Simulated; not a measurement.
# Charge state +1 of F_i (6-fold void) in K2TiF6 (P-3m1)

One charge state (+1) of a self-interstitial in K2TiF6 (P-3m1), run in a cell of 54 host atoms with 1 F put in.

Calculated with an electronic-structure code; plane-wave PAW DFT, PBEsol; relaxation and single points of a defect supercell at fixed charge in a uniform background.

**1. Starting point**

The cell holds 55 atoms: 12 K, 6 Ti and 37 F. Cell: a = 9.892 Å, b = 9.892 Å, c = 9.271 Å, α = 90.0°, β = 90.0°, γ = 120.0°. It derives from K2TiF6 (space group P-3m1). Nearest the centre at fractional (0.000, 1.000, 0.250): F55 at 0.00 Å, F25 at 2.01 Å, F18 at 2.01 Å, F19 at 2.01 Å, F24 at 2.01 Å, F13 at 2.01 Å, F10 at 2.01 Å, Ti7 at 2.32 Å. The cell carries charge +1.

Structure file:

```xyz
55
Lattice="8.5671 4.9462 0.0000 -8.5671 4.9462 0.0000 0.0000 0.0000 9.2708" Properties=species:S:1:pos:R:3 pbc="T T T"
K    -5.7114    3.2975    3.2439
K     0.0000    3.2975    3.2439
K     5.7114    3.2975    3.2439
K    -2.8557    1.6487    1.3915
K     2.8557    1.6487    1.3915
K     0.0000    6.5950    1.3915
Ti    0.0000    0.0000    0.0000
Ti   -2.8557    4.9462    0.0000
Ti    2.8557    4.9462    0.0000
F     1.3456    0.7769    3.5904
F    -1.5101    5.7231    3.5904
F     4.2013    5.7231    3.5904
F    -1.3456    0.7769    3.5904
F    -4.2013    5.7231    3.5904
F     1.5101    5.7231    3.5904
F    -2.8557    3.3924    3.5904
F     2.8557    3.3924    3.5904
F     0.0000    8.3386    3.5904
F     0.0000    1.5538    1.0450
F    -2.8557    6.5000    1.0450
F     2.8557    6.5000    1.0450
F    -4.2013    4.1693    1.0450
F     1.5101    4.1693    1.0450
F     7.2215    4.1693    1.0450
F    -7.2215    4.1693    1.0450
F    -1.5101    4.1693    1.0450
F     4.2013    4.1693    1.0450
K    -5.7114    3.2975    7.8793
K     0.0000    3.2975    7.8793
K     5.7114    3.2975    7.8793
K    -2.8557    1.6487    6.0269
K     2.8557    1.6487    6.0269
K     0.0000    6.5950    6.0269
Ti    0.0000    0.0000    4.6354
Ti   -2.8557    4.9462    4.6354
Ti    2.8557    4.9462    4.6354
F     1.3456    0.7769    8.2258
F    -1.5101    5.7231    8.2258
F     4.2013    5.7231    8.2258
F    -1.3456    0.7769    8.2258
F    -4.2013    5.7231    8.2258
F     1.5101    5.7231    8.2258
F    -2.8557    3.3924    8.2258
F     2.8557    3.3924    8.2258
F     0.0000    8.3386    8.2258
F     0.0000    1.5538    5.6804
F    -2.8557    6.5000    5.6804
F     2.8557    6.5000    5.6804
F    -4.2013    4.1693    5.6804
F     1.5101    4.1693    5.6804
F     7.2215    4.1693    5.6804
F    -7.2215    4.1693    5.6804
F    -1.5101    4.1693    5.6804
F     4.2013    4.1693    5.6804
F    -8.5671    4.9462    2.3177
```

Screening for the image-charge correction: ε∞ = (2.35, 2.35, 2.30), ε0 = (9.46, 9.46, 10.69), from a response run on this crystal (DFPT, PBEsol) at that run's own cell.

The cell's shortest repeat is 9.3 Å.

The total moment is held at 2 μB.

**2. Relaxation, PBEsol**

Each atom starts 0.05 Å or so off its site in a random direction: a symmetric start keeps its symmetry, and would miss off-centre moves and Jahn–Teller distortions. Forces are taken at one point at (¼, ¼, ¼). The cell holds 1 electron fewer than the neutral one, with a uniform background that keeps it neutral on the whole. The moment is locked at 2 μB to get this spin state; other moments, where tried, are runs of their own.

The input, qp1_M2.relax/input.yaml:

```yaml
crystal:
  lattice:
    - [8.56710139, 4.94621829, 0.0]
    - [-8.56710139, 4.94621829, 0.0]
    - [0.0, 0.0, 4.63539788]
  atoms:
    - { symbol: K, position: [0.0, 0.66666667, 0.69981213] }
    - { symbol: K, position: [0.33333333, 0.33333333, 0.69981213] }
    - { symbol: K, position: [0.66666667, 0.0, 0.69981213] }
    - { symbol: K, position: [0.0, 0.33333333, 0.30018787] }
    - { symbol: K, position: [0.33333333, 0.0, 0.30018787] }
    - { symbol: K, position: [0.66666667, 0.66666667, 0.30018787] }
    - { symbol: Ti, position: [0.0, 0.0, 0.0] }
    - { symbol: Ti, position: [0.33333333, 0.66666667, 0.0] }
    - { symbol: Ti, position: [0.66666667, 0.33333333, 0.0] }
    - { symbol: F, position: [0.15707123, 0.0, 0.77455413] }
    - { symbol: F, position: [0.49040457, 0.66666667, 0.77455413] }
    - { symbol: F, position: [0.8237379, 0.33333333, 0.77455413] }
    - { symbol: F, position: [0.0, 0.15707123, 0.77455413] }
    - { symbol: F, position: [0.33333333, 0.8237379, 0.77455413] }
    - { symbol: F, position: [0.66666667, 0.49040457, 0.77455413] }
    - { symbol: F, position: [0.1762621, 0.50959543, 0.77455413] }
    - { symbol: F, position: [0.50959543, 0.1762621, 0.77455413] }
    - { symbol: F, position: [0.84292877, 0.84292877, 0.77455413] }
    - { symbol: F, position: [0.15707123, 0.15707123, 0.22544587] }
    - { symbol: F, position: [0.49040457, 0.8237379, 0.22544587] }
    - { symbol: F, position: [0.8237379, 0.49040457, 0.22544587] }
    - { symbol: F, position: [0.1762621, 0.66666667, 0.22544587] }
    - { symbol: F, position: [0.50959543, 0.33333333, 0.22544587] }
    - { symbol: F, position: [0.84292877, 0.0, 0.22544587] }
    - { symbol: F, position: [0.0, 0.84292877, 0.22544587] }
    - { symbol: F, position: [0.33333333, 0.50959543, 0.22544587] }
    - { symbol: F, position: [0.66666667, 0.1762621, 0.22544587] }
  supercell: [1, 1, 2]
  defects: [{ interstitial: { symbol: F, position: [0.0, 1.0, 0.25] } }]
total_charge: 1
basis:
  ecutwfc: 420
  xc_grid: 2
hamiltonian:
  xc: pbesol
kpoints:
  mp_grid: { grid: [1, 1, 1], shift: [0.25, 0.25, 0.25] }
magnetization:
  spin_polarized: true
  initial_magnetization: 2
  spin_locking: { lock_magnetization: hard }
scf:
  occupations: { method: fixed }
  max_iter: 100
output:
  forces: true
  charged_corrections: { epsilon: [2.35, 2.35, 2.3], static_epsilon: [9.46, 9.46, 10.69] }
relax:
  f_tol: 0.02
  max_steps: 80
  random_displacement: { amplitude: 0.05, seed: 2129 }
checkpoint:
  write: "../qp1_M2.relax.run"
  compress: false
  write_wavefunctions: true
  write_every: 100000
```

Command:

```
$ dft run input.yaml --threads 4 --pin off --max-ram 7536MiB --backend cpu --events-out ev --progress --plain --runs-dir out
```

Numbers of over 12 decimals in the logs are rounded to 6 here.

The program printed:

```text
[... repeated set-up lines and file paths are left out, and long positions are rounded to six places ...]
Engine: dft, aarch64-unknown-linux-gnu
Pseudopotentials: kind: paw
Pseudopotential: K, paw, valence charge 9, recommended cutoff 420 eV (normal), K.paw
Pseudopotential: Ti, paw, valence charge 12, recommended cutoff 420 eV (normal), Ti.paw
Pseudopotential: F, paw, valence charge 7, recommended cutoff 420 eV (normal), F.paw
Functional definition: PBEsol
  exchange = pbesol_x
  correlation = pbesol_c
Crystal: 55 atoms, lattice volume = 785.695 Å³
Basis set: ecut = 420 eV, 15427 PW (Γ), exchange–correlation on 144×144×128 points (8 copies of the dense FFT grid, shifted against one another)
Bands: 275, of which v1, the nominal top of the filled ones, is band 219 counted from 1 (218 counted from 0)
Symmetry: 1 space group operations
k-points: 1
Non-local potential: K, projectors of the file, l = 0: 3, l = 1: 2, l = 2: 2
Non-local potential: Ti, projectors of the file, l = 0: 3, l = 1: 2, l = 2: 3, l = 3: 1
Non-local potential: F, projectors of the file, l = 0: 2, l = 1: 2, l = 2: 1
PAW form: soft (Blöchl's): semilocal exchange-correlation on the pseudo side does not see the compensation charge
PAW frozen core: K, regenerated for the run's functional, and the local potential with it (the file was generated under x = pbe(κ = 0.804, μ = 0.219515), c = pbe(β = 0.066725))
PAW frozen core: Ti, regenerated for the run's functional, and the local potential with it (the file was generated under x = pbe(κ = 0.804, μ = 0.219515), c = pbe(β = 0.066725))
PAW frozen core: F, regenerated for the run's functional, and the local potential with it (the file was generated under x = pbe(κ = 0.804, μ = 0.219515), c = pbe(β = 0.066725))
PAW one-centre angular grid: K, 110 points (default); XC on 64 Gauss nodes
PAW one-centre angular grid: Ti, 590 points (default); XC on 64 Gauss nodes
PAW one-centre angular grid: F, 110 points (default); XC on 64 Gauss nodes
Initial density: superposition of atomic densities (chi_scale 0.1, normalization cell, long waves kept (reshape's long-wave potential 0.25 eV rms))
Starting moments: Σ|m| = 2 μB on 55 of 55 sites
Initial wavefunctions: pseudopotential atomic-orbital guess
Functional: x = pbesol(κ = 0.804, μ = 0.123457), c = pbesol(β = 0.046)
SCF iter   1: F=—  HF=-62786.669221 eV  |F-HF|=—  |Δ(HF+E_count)|=         —  Δρ=1.10e-1 (↑1.10e-1 ↓1.01e-1)  dr2=5.04e2  dr2_m=6.34e-1  M=2.000 μB ∫|m|=2.082 μB  β_m=0.30  ethr=3.10e-3  ⟨swp⟩=4.0  Hψ=1830  notcnv=0  defer=92
preconditioner: auto → Resta (q_TF=auto, 2.475 Å⁻¹)  ε∞=4.6  [insulator: Δε(μ)=0.016 eV  Ē_g=13.435 eV  n_scr=198 (ndim 8)  ℏωp=25.3 eV  f_vac=0.001  ε∞_Penn≈4.6]
spin=Collinear: Resta preconditioning applied to the charge; magnetization (m = ρ↑ − ρ↓) channel mixes plain (no charge-response kernel on spin).
SCF iter   2: F=—  HF=-62745.344270 eV  |F-HF|=—  |Δ(HF+E_count)|=    4.13e1  Δρ=5.31e-2 (↑4.70e-2 ↓5.31e-2)  dr2=7.99e1  dr2_m=1.31e0  M=2.000 μB ∫|m|=2.102 μB  β_m=0.27  ethr=3.10e-3  ⟨swp⟩=4.0  Hψ=1520  notcnv=0  defer=104
SCF iter   3: F=—  HF=-62732.914403 eV  |F-HF|=—  |Δ(HF+E_count)|=    1.24e1  Δρ=3.17e-2 (↑3.04e-2 ↓3.17e-2)  dr2=2.80e1  dr2_m=1.65e0  M=2.000 μB ∫|m|=2.156 μB  β_m=0.45  ethr=3.10e-3  ⟨swp⟩=2.5  Hψ=1000  notcnv=0  defer=99
SCF iter   4: F=—  HF=-62727.775988 eV  |F-HF|=—  |Δ(HF+E_count)|=    5.14e0  Δρ=3.22e-2 (↑1.69e-2 ↓3.22e-2)  dr2=1.26e1  dr2_m=1.98e0  M=2.000 μB ∫|m|=2.171 μB  β_m=0.48  ethr=3.10e-3  ⟨swp⟩=3.0  Hψ=1028  notcnv=0  defer=105
SCF iter   5: F=—  HF=-62725.498628 eV  |F-HF|=—  |Δ(HF+E_count)|=    2.28e0  Δρ=2.06e-2 (↑1.02e-2 ↓2.06e-2)  dr2=5.34e0  dr2_m=5.04e-1  M=2.000 μB ∫|m|=2.190 μB  β_m=0.45  ethr=2.87e-3  ⟨swp⟩=2.0  Hψ=964  notcnv=0  defer=100
SCF iter   6: F=—  HF=-62724.713005 eV  |F-HF|=—  |Δ(HF+E_count)|=   7.86e-1  Δρ=1.97e-2 (↑5.88e-3 ↓1.97e-2)  dr2=3.25e0  dr2_m=5.77e-1  M=2.000 μB ∫|m|=2.235 μB  β_m=0.43  ethr=1.22e-3  ⟨swp⟩=2.0  Hψ=893  notcnv=0  defer=104
SCF iter   7: F=—  HF=-62724.324307 eV  |F-HF|=—  |Δ(HF+E_count)|=   3.89e-1  Δρ=1.14e-2 (↑4.25e-3 ↓1.14e-2)  dr2=9.93e-1  dr2_m=1.97e-1  M=2.000 μB ∫|m|=2.205 μB  β_m=0.51  ethr=7.43e-4  ⟨swp⟩=2.0  Hψ=635  notcnv=0  defer=104
SCF iter   8: F=—  HF=-62724.227287 eV  |F-HF|=—  |Δ(HF+E_count)|=   9.70e-2  Δρ=5.70e-3 (↑2.04e-3 ↓5.70e-3)  dr2=2.05e-1  dr2_m=6.57e-2  M=2.000 μB ∫|m|=2.179 μB  β_m=0.61  ethr=2.27e-4  ⟨swp⟩=2.5  Hψ=892  notcnv=0  defer=107
SCF iter   9: F=—  HF=-62724.240246 eV  |F-HF|=—  |Δ(HF+E_count)|=   1.30e-2  Δρ=9.60e-3 (↑1.28e-3 ↓9.60e-3)  dr2=4.40e-1  dr2_m=1.60e-1  M=2.000 μB ∫|m|=2.180 μB  β_m=0.53  ethr=4.68e-5  ⟨swp⟩=2.0  Hψ=958  notcnv=0  defer=108
SCF iter  10: F=—  HF=-62724.228024 eV  |F-HF|=—  |Δ(HF+E_count)|=   1.22e-2  Δρ=5.72e-3 (↑6.76e-4 ↓5.72e-3)  dr2=1.64e-1  dr2_m=5.69e-2  M=2.000 μB ∫|m|=2.175 μB  β_m=0.76  ethr=4.68e-5  ⟨swp⟩=2.0  Hψ=746  notcnv=0  defer=108
SCF iter  11: F=—  HF=-62724.232891 eV  |F-HF|=—  |Δ(HF+E_count)|=   4.87e-3  Δρ=5.78e-3 (↑7.15e-4 ↓5.78e-3)  dr2=1.68e-1  dr2_m=5.92e-2  M=2.000 μB ∫|m|=2.173 μB  β_m=0.53  ethr=3.75e-5  ⟨swp⟩=2.0  Hψ=748  notcnv=0  defer=108
SCF iter  12: F=—  HF=-62724.228807 eV  |F-HF|=—  |Δ(HF+E_count)|=   4.08e-3  Δρ=5.55e-3 (↑4.20e-4 ↓5.55e-3)  dr2=1.39e-1  dr2_m=5.60e-2  M=2.000 μB ∫|m|=2.173 μB  β_m=0.63  ethr=3.75e-5  ⟨swp⟩=1.5  Hψ=522  notcnv=0  defer=99
SCF iter  13: F=—  HF=-62724.226438 eV  |F-HF|=—  |Δ(HF+E_count)|=   2.37e-3  Δρ=4.01e-3 (↑1.46e-4 ↓4.01e-3)  dr2=7.61e-2  dr2_m=2.83e-2  M=2.000 μB ∫|m|=2.172 μB  β_m=0.78  ethr=3.18e-5  ⟨swp⟩=2.0  Hψ=456  notcnv=0  defer=108
SCF iter  14: F=—  HF=-62724.224715 eV  |F-HF|=—  |Δ(HF+E_count)|=   1.72e-3  Δρ=7.67e-4 (↑1.83e-4 ↓7.67e-4)  dr2=3.40e-3  dr2_m=9.83e-4  M=2.000 μB ∫|m|=2.172 μB  β_m=0.65  ethr=1.74e-5  ⟨swp⟩=2.0  Hψ=563  notcnv=0  defer=108
SCF iter  15: F=—  HF=-62724.224647 eV  |F-HF|=—  |Δ(HF+E_count)|=   6.86e-5  Δρ=1.22e-3 (↑6.54e-5 ↓1.22e-3)  dr2=6.97e-3  dr2_m=2.59e-3  M=2.000 μB ∫|m|=2.172 μB  β_m=0.65  ethr=7.77e-7  ⟨swp⟩=2.0  Hψ=818  notcnv=0  defer=108
SCF iter  16: F=—  HF=-62724.224492 eV  |F-HF|=—  |Δ(HF+E_count)|=   1.55e-4  Δρ=2.34e-4 (↑6.40e-5 ↓2.34e-4)  dr2=3.01e-4  dr2_m=8.73e-5  M=2.000 μB ∫|m|=2.172 μB  β_m=0.55  ethr=7.77e-7  ⟨swp⟩=2.0  Hψ=727  notcnv=0  defer=105
SCF iter  17: F=—  HF=-62724.224474 eV  |F-HF|=—  |Δ(HF+E_count)|=   1.75e-5  Δρ=3.84e-4 (↑2.78e-5 ↓3.84e-4)  dr2=6.20e-4  dr2_m=2.59e-4  M=2.000 μB ∫|m|=2.172 μB  β_m=0.55  ethr=6.87e-8  ⟨swp⟩=2.0  Hψ=805  notcnv=0  defer=108
[...]
relax step  10: F+E_penalty+E_count = -62725.98450339 eV  Δ(F+E_penalty+E_count) = -8.802e-3 eV  max|allowed force component| = 3.292e-2 eV/Å  Δτ_max = 0.0391 Å  (12 SCF iters, accepted)
relax step  11: F+E_penalty+E_count = -62725.98559130 eV  Δ(F+E_penalty+E_count) = -1.088e-3 eV  max|allowed force component| = 2.235e-2 eV/Å  Δτ_max = 0.0203 Å  (9 SCF iters, accepted)
relax step  12: F+E_penalty+E_count = -62725.98624328 eV  Δ(F+E_penalty+E_count) = -6.520e-4 eV  max|allowed force component| = 2.398e-2 eV/Å  Δτ_max = 0.0156 Å  (8 SCF iters, accepted)
relax step  13: F+E_penalty+E_count = -62725.98584660 eV  Δ(F+E_penalty+E_count) = +3.967e-4 eV  max|allowed force component| = 3.157e-2 eV/Å  Δτ_max = 0.0183 Å  (10 SCF iters, rejected (line search))
SCF iter   1: F=—  HF=-62725.988201 eV  |F-HF|=—  |Δ(HF+E_count)|=         —  Δρ=9.97e-4 (↑5.31e-4 ↓9.97e-4)  dr2=8.07e-3  dr2_m=1.72e-3  M=2.000 μB ∫|m|=2.180 μB  β_m=0.30  ethr=2.34e-5  ⟨swp⟩=4.5  Hψ=1178  notcnv=0  defer=108
SCF iter   2: F=—  HF=-62725.987123 eV  |F-HF|=—  |Δ(HF+E_count)|=   1.08e-3  Δρ=6.71e-4 (↑3.58e-4 ↓6.71e-4)  dr2=3.29e-3  dr2_m=8.50e-4  M=2.000 μB ∫|m|=2.180 μB  β_m=0.55  ethr=1.84e-6  ⟨swp⟩=2.0  Hψ=590  notcnv=0  defer=106
SCF iter   3: F=—  HF=-62725.986811 eV  |F-HF|=—  |Δ(HF+E_count)|=   3.12e-4  Δρ=4.50e-4 (↑1.52e-4 ↓4.50e-4)  dr2=2.11e-3  dr2_m=2.54e-4  M=2.000 μB ∫|m|=2.180 μB  β_m=0.44  ethr=7.52e-7  ⟨swp⟩=2.0  Hψ=822  notcnv=0  defer=100
SCF iter   4: F=—  HF=-62725.986575 eV  |F-HF|=—  |Δ(HF+E_count)|=   2.36e-4  Δρ=7.66e-5 (↑6.41e-5 ↓7.66e-5)  dr2=7.16e-5  dr2_m=9.84e-6  M=2.000 μB ∫|m|=2.180 μB  β_m=0.55  ethr=4.81e-7  ⟨swp⟩=2.0  Hψ=791  notcnv=0  defer=98
SCF iter   5: F=—  HF=-62725.986609 eV  |F-HF|=—  |Δ(HF+E_count)|=   3.38e-5  Δρ=5.69e-5 (↑2.66e-5 ↓5.69e-5)  dr2=3.83e-5  dr2_m=3.88e-6  M=2.000 μB ∫|m|=2.180 μB  β_m=0.50  ethr=1.63e-8  ⟨swp⟩=2.0  Hψ=782  notcnv=0  defer=98
SCF iter   6: F=—  HF=-62725.986606 eV  |F-HF|=—  |Δ(HF+E_count)|=   3.09e-6  Δρ=1.80e-5 (↑1.09e-5 ↓1.80e-5)  dr2=5.07e-6  dr2_m=2.59e-7  M=2.000 μB ∫|m|=2.180 μB  β_m=0.51  ethr=8.74e-9  ⟨swp⟩=2.0  Hψ=782  notcnv=0  defer=98
SCF iter   7: F=—  HF=-62725.986606 eV  |F-HF|=—  |Δ(HF+E_count)|=   6.83e-7  Δρ=8.20e-6 (↑5.51e-6 ↓8.20e-6)  dr2=1.19e-6  dr2_m=9.27e-8  M=2.000 μB ∫|m|=2.180 μB  β_m=0.61  ethr=1.16e-9  ⟨swp⟩=2.0  Hψ=782  notcnv=0  defer=98
SCF iter   8: F=—  HF=-62725.986607 eV  |F-HF|=—  |Δ(HF+E_count)|=   6.93e-7  Δρ=3.84e-6 (↑3.03e-6 ↓3.84e-6)  dr2=2.68e-7  dr2_m=1.50e-8  M=2.000 μB ∫|m|=2.180 μB  β_m=0.57  ethr=2.72e-10  ⟨swp⟩=2.0  Hψ=782  notcnv=0  defer=98
SCF iter   9: F=-62725.986607 eV  HF=-62725.986607 eV  |F-HF|=1.44e-8  |Δ(HF+E_count)|=   6.04e-8  Δρ=1.99e-6 (↑1.36e-6 ↓1.99e-6)  dr2=5.87e-8  dr2_m=4.11e-9  M=2.000 μB ∫|m|=2.180 μB  ethr=2.28e-11  ⟨swp⟩=3.5  Hψ=1431  notcnv=0
SCF 14 converged in 9 iterations: F = -62725.986607 eV  dr2 = 5.87e-8
relax step  14: F+E_penalty+E_count = -62725.98660703 eV  Δ(F+E_penalty+E_count) = -3.637e-4 eV  max|allowed force component| = 1.539e-2 eV/Å  Δτ_max = 0.0092 Å  (9 SCF iters, accepted)
NSCF: frozen V_eff on 1 k-points
the band table was solved once a step of the walk had ended and its energy, with any forces and stress, was formed, with the checks that follow a solve (2330 applications of the Hamiltonian). They found nothing against the state; [...]
SCF converged after 9 iterations
Stability checked in part: among states of this total moment the steps that led to this state did not find it unstable. No probe was made; neither looks for a lower state of another moment (fixed_total_moment; see scf.lower_state_search)
Magnetization: 2.0000 μB (220.0000 up, 218.0000 down)
Absolute magnetization: 2.1811 μB (∫|ρ↑−ρ↓|, with the PAW one-centre terms)
Spin contamination: 0.0057 ħ² per cell (⟨S²⟩ above its minimum at these occupations)
Per-site moments (μB) at R_I (Å): [(-0.000212591, 1.150942), (-0.000341389, 1.139833), (-0.000233033, 1.139019), [... 52 left out ...]
Free energy (F): -62725.986607 eV
Harris-Foulkes:  -62725.986607 eV  (|F-HF|=1.44e-8)
Internal energy: -62725.986607 eV  (E = F + TS)
E sigma→0 (E₀):  -62725.986607 eV
Fermi energy:    1.819884 (↑ 1.818450, ↓ 1.819884) eV
--- Per-component energies (eV) ---
  E_band       = -4041.544824
  E_kinetic    = 12284.092301
  E_local      = -37043.937101  (includes V_loc(G=0)·N_el)
  E_nonlocal   = 2903.754404
  E_hartree    = 14012.942358
  E_xc         = -5090.705719
  E_vxc        = -6443.948361  (∫ρ·V_xc dr)
  E_paw        = -22412.841139  (= ΣΔE_a)
  E_vpaw       = -3767.467043  (= ΣTr[D̂ρ^β])
  E_aug_tail   = 0.074829  (compensation charges beyond the density's cutoff)
  E_ewald      = -27383.067846
  E_core_change = 3.701305  (= ΣΔE_core)
  E_smearing   = -0.000000  (= −TS)
  E_closure    = 0.000000  (closes the sum)
  E_deformation_potential = 13.327212  (in the stress; not in F)
  Σ components = -62725.986607   (vs F -62725.986607, Δ=0.00e0)
--- Forces (eV/Å), atoms counted from 1 ---
  atom   1  K      0.00262335    -0.00097778    -0.00200190
  atom   2  K     -0.00059690     0.00081574     0.00080758
  [... 4 atoms left out ...]
  atom   7  Ti    -0.00201680    -0.01538972     0.00903279
  [... 2 atoms left out ...]
  atom  10  F      0.00598798     0.00246055    -0.00751815
  [... 2 atoms left out ...]
  atom  13  F     -0.00158110     0.00099917     0.00189448
  [... 4 atoms left out ...]
  atom  18  F      0.00040272    -0.00190284     0.00146935
  atom  19  F      0.00108295     0.00566739     0.00566872
  [... 4 atoms left out ...]
  atom  24  F      0.00183144     0.00186750     0.00088227
  atom  25  F     -0.00137801    -0.00109006     0.00115262
  [... 8 atoms left out ...]
  atom  34  Ti    -0.00321630    -0.01004775    -0.00318813
  [... 20 atoms left out ...]
  atom  55  F      0.00515701     0.00728642    -0.00229894
  max |Σ_I F_I| component: 8.66e-5 eV/Å
--- Charged-cell corrections in eV (Makov–Payne, q = +1.000 e, ε = [9.460, 9.460, 10.690]) ---
  F (periodic)     = -62725.986607  (uncorrected; the corrections below are reported, never added to it)
  E_corr1          = +0.226330  (monopole, q²α_M/2ε̄L, of the cell on which ε is isotropic)
  F Makov-Payne    = -62725.760277  (F + E_corr1; no measured alignment; for a localised charge, not one spread in a band: unchecked)
  no potential alignment in this run, which stands beside a crystal: run the host's input off dft write-host-input, and read the two finished runs by dft place-levels (neither reads a slab, a wire or a sheet, whose cell leaves a vacuum)
--- Band table (eV) ---
  k-point 0 ↑: bands = ["-53.6072", "-53.5883", "-53.0148", "-53.0120", [... 267 left out ...] "13.2556", "13.2702", "13.2995", "13.3209"]
  k-point 0 ↓: bands = ["-53.6191", "-53.5998", "-53.0149", "-53.0121", [... 267 left out ...] "13.2607", "13.2764", "13.3056", "13.3279"]
--- Relaxed structure (14 steps of the walk, 11 accepted, 0 SCFs on fresh bases) ---
  F+E_penalty+E_count = -62725.98660703 eV   max|allowed force component| = 1.539e-2 eV/Å
  atoms:
    - { symbol: K, position: [-0.000179, 0.663841, 0.350440] }
    - { symbol: K, position: [0.343254, 0.346308, 0.353706] }
    [... 4 atoms left out ...]
    - { symbol: Ti, position: [-0.001636, -0.015796, -0.027179] }
    [... 2 atoms left out ...]
    - { symbol: F, position: [0.164010, 0.021199, 0.399659] }
    [... 2 atoms left out ...]
    - { symbol: F, position: [-0.005147, 0.177485, 0.430265] }
    [... 4 atoms left out ...]
    - { symbol: F, position: [0.843260, 0.859403, 0.395334] }
    - { symbol: F, position: [0.166069, 0.147856, 0.096963] }
    [... 4 atoms left out ...]
    - { symbol: F, position: [0.841306, -0.014992, 0.100912] }
    - { symbol: F, position: [-0.000200, 0.822355, 0.072750] }
    [... 8 atoms left out ...]
    - { symbol: Ti, position: [-0.002737, 0.014272, 0.526647] }
    [... 20 atoms left out ...]
    - { symbol: F, position: [0.012694, 0.011106, 0.248053] }
```

Wall time 7.2 min (4 threads of Arm Neoverse V1, shared host); peak memory 2.5 GiB.

The steps of the relaxation:

```csv
step,energy less that of the first step (eV),largest force component (eV/Å)
1,0.0000,2.0147
2,-1.1571,0.8612
3,-1.4329,0.5840
4,-1.5699,0.8932
5,-1.5472,0.6985
6,-1.6959,0.3742
7,-1.7369,0.1318
8,-1.7506,0.1097
9,-1.7000,0.6253
10,-1.7594,0.0329
11,-1.7605,0.0224
12,-1.7611,0.0240
13,-1.7607,0.0316
14,-1.7615,0.0154
```

Relaxation steps 5, 9, 13 were tried and not accepted.

The atoms that moved most (Å, from the sites as typed, ahead of the random displacement, the mean shift of all atoms taken out):

```csv
atom,dx,dy,dz,length
F13,-0.215,0.070,0.398,0.458
F25,0.179,-0.109,-0.371,0.426
Ti7,0.126,-0.092,-0.252,0.297
Ti34,-0.141,0.051,0.247,0.289
F19,0.160,-0.007,-0.146,0.217
F51,-0.002,-0.081,0.201,0.216
F10,-0.118,0.133,0.114,0.211
F37,0.018,0.019,-0.199,0.200
```

The largest force component ends at 0.0154 eV/Å, within the tolerance of 0.02 eV/Å. The energy fell by 1.76 eV, counted from the randomly displaced start.

Neighbours of F55 at the end:

```csv
atom,distance (Å)
F19,2.010
F10,2.019
F24,2.089
F18,2.100
F13,2.426
F25,2.430
Ti7,2.562
Ti34,2.588
```

(Continued in part 2 of 2.)

[Logs are printed without paths, hosts, clocks, repeated set-up lines and the standing remarks that a program may print on its own settings, such as how far it seeks lower states.]

[Hosts, paths, dates, database ids (printed as entryN), source tags and the programs' standing remarks are cut or masked in the printed files.]

[A defect's name tells the site on which it was built; relaxed atoms can leave that site.]

[For some hosts the program warned that the k-mesh of the response run may be too coarse for force constants and the static dielectric constant; such warnings are not shown here.]
